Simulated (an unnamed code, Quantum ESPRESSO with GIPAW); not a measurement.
# 13C and 1H NMR of C5H4IN, calculated, part 2 of 2

The task is to compute NMR shifts of C5H4IN site by site and to simulate its spectra.

Quantum ESPRESSO with GIPAW; PBEsol.

So far. Step 3 (GIPAW: job nmr): In this run the largest span among the lighter atoms is that of N (site symmetry 2), with principal values -349.4, -172.8 and 263.3 ppm. On I the most shielded direction lies along its short bond to C: a field along the bond can't mix the bonding orbital with those across it, so the paramagnetic term is smallest there. On C(2) the least shielded direction lies 5° off its short bond to H.

## 4. Electric field gradients

Level of this step: DFT, PBEsol, plane-wave PAW, default files, scalar-relativistic, field gradients (unnamed code).

2H, 14N and 127I have a quadrupole moment, which couples to the field gradient and broadens the lines. The gradient is a property of the ground-state density and needs no response; it is taken from a second code that counts the whole PAW charge. C_Q = eQV_zz/h, with Q = 0.00285783 barn for 2H, 0.02044 barn for 14N, -0.68822 barn for 127I.

This step: DFT, PBEsol, plane-wave PAW, default files (PAW set soft_2), scalar-relativistic, field gradients (unnamed code), on the same atoms.

input.yaml

```yaml
crystal:
  lattice:
    - [0.0, 7.197, 3.942]
    - [5.195, 0.0, 3.942]
    - [5.195, 7.197, 0.0]
  atoms:
    - { symbol: I, position: [0.1313405682, 0.1313405682, 0.3686594318] }
    - { symbol: I, position: [0.8813405682, 0.8813405682, 0.1186594318] }
    - { symbol: "N", position: [0.5073564684, 0.5073564684, 0.9926435316] }
    - { symbol: "N", position: [0.2573564684, 0.2573564684, 0.7426435316] }
    - { symbol: C, position: [0.8630251708, 0.8630251708, 0.6369748292] }
    - { symbol: C, position: [0.6130251708, 0.6130251708, 0.3869748292] }
    - { symbol: C, position: [0.6354579921, 0.9099787582, 0.8054731569] }
    - { symbol: C, position: [0.9099787582, 0.6354579921, 0.6490900928] }
    - { symbol: C, position: [0.6009099072, 0.4445268431, 0.3400212418] }
    - { symbol: C, position: [0.4445268431, 0.6009099072, 0.6145420079] }
    - { symbol: C, position: [0.4651811501, 0.7270457518, 0.9790137355] }
    - { symbol: C, position: [0.7270457518, 0.4651811501, 0.8287593626] }
    - { symbol: C, position: [0.4212406374, 0.2709862645, 0.5229542482] }
    - { symbol: C, position: [0.2709862645, 0.4212406374, 0.7848188499] }
    - { symbol: H, position: [0.5872233502, 0.0851935396, 0.8046241115] }
    - { symbol: H, position: [0.0851935396, 0.5872233502, 0.5229589988] }
    - { symbol: H, position: [0.7270410012, 0.4453758885, 0.1648064604] }
    - { symbol: H, position: [0.4453758885, 0.7270410012, 0.6627766498] }
    - { symbol: H, position: [0.2849122895, 0.7609449612, 0.1126628812] }
    - { symbol: H, position: [0.7609449612, 0.2849122895, 0.841479868] }
    - { symbol: H, position: [0.408520132, 0.1373371188, 0.4890550388] }
    - { symbol: H, position: [0.1373371188, 0.408520132, 0.9650877105] }
kpoints:
  mp_grid: { grid: [3, 3, 3] }
scf:
  occupations: { method: fixed }
hamiltonian:
  xc: pbesol
  pseudopotentials: { kind: paw, frozen_core: stored }
output:
  forces: false
  stress: false
  efg:
    quadrupole_moments_barn: { I: -0.68822, "N": 0.02044, H: 0.00285783 }
```

Started as:

```bash
> dft run input.yaml --threads 4 --pin off --max-ram 16384MiB --backend cpu --events-out ev --progress --plain --runs-dir out
```

The program printed:

```text
[... set-up, SCF cycles and energies left out ...]
--- PAW observables at the nuclei: V_zz in 10²¹ V/m², potentials from the cell's mean, atoms counted from 1 ---
  atom   1  I  V_zz =  +111.289935   η = 0.1098   by run symmetry: allowed   C_q = -1851.9853 MHz
  atom   2  I  V_zz =  +111.289935   η = 0.1098   by run symmetry: allowed   C_q = -1851.9853 MHz
  atom   3  N  V_zz =    -8.541100   η = 0.2576   by run symmetry: allowed   C_q = -4.2213 MHz
  atom   4  N  V_zz =    -8.541100   η = 0.2576   by run symmetry: allowed   C_q = -4.2213 MHz
  atom   5  C  V_zz =    -3.096075   η = 0.4700   by run symmetry: allowed
  atom   6  C  V_zz =    -3.096075   η = 0.4700   by run symmetry: allowed
  atom   7  C  V_zz =    +2.605134   η = 0.1178   by run symmetry: allowed
  atom   8  C  V_zz =    +2.605134   η = 0.1178   by run symmetry: allowed
  atom   9  C  V_zz =    +2.605134   η = 0.1178   by run symmetry: allowed
  atom  10  C  V_zz =    +2.605134   η = 0.1178   by run symmetry: allowed
  atom  11  C  V_zz =    +2.881225   η = 0.6365   by run symmetry: allowed
  atom  12  C  V_zz =    +2.881225   η = 0.6365   by run symmetry: allowed
  atom  13  C  V_zz =    +2.881225   η = 0.6365   by run symmetry: allowed
  atom  14  C  V_zz =    +2.881225   η = 0.6365   by run symmetry: allowed
  atom  15  H  V_zz =    +2.765665   η = 0.0524   by run symmetry: allowed   C_q = +0.1911 MHz
  atom  16  H  V_zz =    +2.765665   η = 0.0524   by run symmetry: allowed   C_q = +0.1911 MHz
  atom  17  H  V_zz =    +2.765665   η = 0.0524   by run symmetry: allowed   C_q = +0.1911 MHz
  atom  18  H  V_zz =    +2.765665   η = 0.0524   by run symmetry: allowed   C_q = +0.1911 MHz
  atom  19  H  V_zz =    +2.682742   η = 0.0664   by run symmetry: allowed   C_q = +0.1854 MHz
  atom  20  H  V_zz =    +2.682742   η = 0.0664   by run symmetry: allowed   C_q = +0.1854 MHz
  atom  21  H  V_zz =    +2.682742   η = 0.0664   by run symmetry: allowed   C_q = +0.1854 MHz
  atom  22  H  V_zz =    +2.682742   η = 0.0664   by run symmetry: allowed   C_q = +0.1854 MHz
[the lines on potentials at the nuclei are left out]
```

Run time: 5.3 s. Hardware: 4 threads of Arm Neoverse V1, shared host; peak memory 0.7 GiB; 16 s of CPU time.

The coupling of 127I on I (spin 5/2, C_Q -1851.99 MHz) is strong: ν_Q = 3C_Q/[2I(2I−1)] reaches 345 % of the Zeeman splitting at 9.4 T. Second-order theory fails there; such lines are recorded static at high field, or by NQR.

## 5. From shieldings to shifts

A shielding is counted from the bare nucleus and a shift from a reference compound, with the opposite sign. A fitted line does better than one reference, as its slope takes up part of the functional's error. For ¹H and ⁷Li, with little paramagnetic shielding, slope and scatter come mostly from geometry, vibration and the shape term.

Shifts follow from reference lines fitted to measured solids with this functional and these files. 13C: δ = (162.2 − σ), zero at TMS, fitted to 6 measured values, from C, KHCO3, Li2CO3, MgCO3, Na2CO3 and SiC, with a scatter of 0.77 ppm r.m.s., on σ without the shape term; 1H: δ = (29.71 − σ) / 1.204, zero at TMS, fitted to 11 measured values, from Ca(BH4)2, Ca(OH)2, CsH2PO4, LiBH4, LiH, MgH2, NaH, NaOH and NH4H2PO4, with a scatter of 0.61 ppm r.m.s., with σ taken with the shape term of a sphere (6.6 ppm here). Kinds of site that fitted badly were split off after the misses were seen, so the scatter is that of the points kept. Sites of another kind, or outside the range of a line, get no shift.

Covalently bonded atoms count as neighbours within 1.18 times the sum of their radii. Otherwise a cation's neighbours lie within 1.2 times its shortest bond (1.3 for large cations, each anion's radius taken off where they differ), and an anion's are the cations that count it.

```
site  atom no.  atoms in cell  surroundings     bonds (Å)  δ_iso (ppm)  C_Q (MHz)   η_Q
   I         1              2    bound to C         2.115            -    -1852.0  0.11
   N         3              2   bound to C2         1.340            -      -4.22  0.26
C(1)         5              2          CIC2  1.39 to 2.12            -          -     -
C(2)         7              4          CC2H  1.09 to 1.39        132.9          -     -
C(3)        11              4          CNCH  1.10 to 1.39        150.6          -     -
H(1)        15              4    bound to C         1.094         4.51      0.191  0.05
H(2)        19              4    bound to C         1.097         6.63      0.185  0.07
```

The 3 C sites spread over 24.7 ppm in shielding, from C(1) (least shielded) to C(2). The 2 H sites spread over 2.55 ppm in shielding, from H(2) (least shielded) to H(1).

Simulated spectrum: 13C MAS at 40 kHz, 11.7 T (125.3 MHz), lines broadened by 0.8 ppm; the axis counts ppm from the isotropic position of C(2), as −Δσ; rigid lattice, with dipolar and J couplings left out. Lines over 1.5 % of the strongest (ppm: area): 24.7: 0.50, 17.7: 1.00, 0.0: 1.00.

At this broadening the 3 isotropic lines are resolved.

Simulated spectrum: 1H MAS at 100 kHz, 9.4 T (400.2 MHz), lines broadened by 0.5 ppm; rigid lattice, with dipolar and J couplings left out. Its lines over 1.5 % of the strongest:

```
δ (ppm)  area
   6.63  1.00
   4.51  1.00
```

At this broadening the 2 isotropic lines are resolved; in a real sample the residual dipolar coupling among these abundant spins may hide that.

Simulated spectrum: 15N MAS at 25 kHz, 11.7 T (50.5 MHz), lines broadened by 2.5 ppm; the axis counts ppm from the isotropic position of N, as −Δσ; rigid lattice, with dipolar and J couplings left out. Lines over 1.5 % of the strongest (ppm: area): 494.9: 0.04, 0.0: 1.00, -494.9: 0.03. Spinning sidebands lie 494.9 ppm apart.

## 6. Outcome

| Quantity | Value |
| --- | --- |
| 13C shielding without shape term | 4.6, 11.6, 29.3 ppm |
| 1H shift | 6.63, 4.51 ppm |
| 2H size of C_Q | 0.185, 0.191 MHz |
| 15N shielding without shape term | -86.3 ppm |
| 14N size of C_Q | 4.22 MHz |
| 127I shielding without shape term | 2853 ppm |
| 127I size of C_Q | 1851.99 MHz |

In words: 13C has 3 sites, in the ratio 1:2:2: C(1) (CIC2) at a shielding of 4.6, C(3) (CNCH) at a shielding of 11.6 and C(2) (CC2H) at a shielding of 29.3 ppm, shape term left out. A shift needs a reference, δ = σ_ref − σ, fixed on measured compounds; for 13C of this kind at this level too few were at hand, or they scattered too widely about a line for C(1), so shieldings are compared here. 1H has 2 sites, in the ratio 1:1: H(2) (bound to C) at a shift of 6.63 and H(1) (bound to C) at a shift of 4.51 ppm. No sound run at another cutoff or mesh is at hand, so convergence rests on the f-sum rule and on experience with these files. Spin-orbit coupling is missing, which matters for I and for the light atoms bound to such centres; it can also move field gradients at such atoms, by some per cent and up to a factor of two. The scalar-relativistic files are used with non-relativistic response operators, which weighs most on the heavy atoms' own shieldings. Hydrogen's values are less sure: spans of ¹H carry errors of some ppm on PAW files, the bulk susceptibility matters on its narrow scale, and it is treated as a fixed classical nucleus at 0 K. This build of gipaw.x prints that it is not audited and that its numbers are no references by themselves. It also reports spline_ps as false although the input sets it; why was not traced. The field gradients use PAW files made for PBE. Without spin-orbit coupling, gradients at and beside the heavy atoms are unsure. 1 further run of this session failed or came with warnings and is not shown (1 stopped by an error).

[Banner, clock, file and message-heading lines were taken out of the pw.x and gipaw.x logs.]

[Logs are printed without paths, hosts, clocks, repeated set-up lines and the standing remarks that a program may print on its own settings, such as how far it seeks lower states.]

[Hosts, paths, dates, database ids (printed as entryN), source tags and the programs' standing remarks are cut or masked in the printed files.]

[Where no reference line passes its bar on scatter, no shift is given, so a measured shift of this compound may stand uncompared.]

[This study's Quantum ESPRESSO runs used a patched development version (8.0dev).]
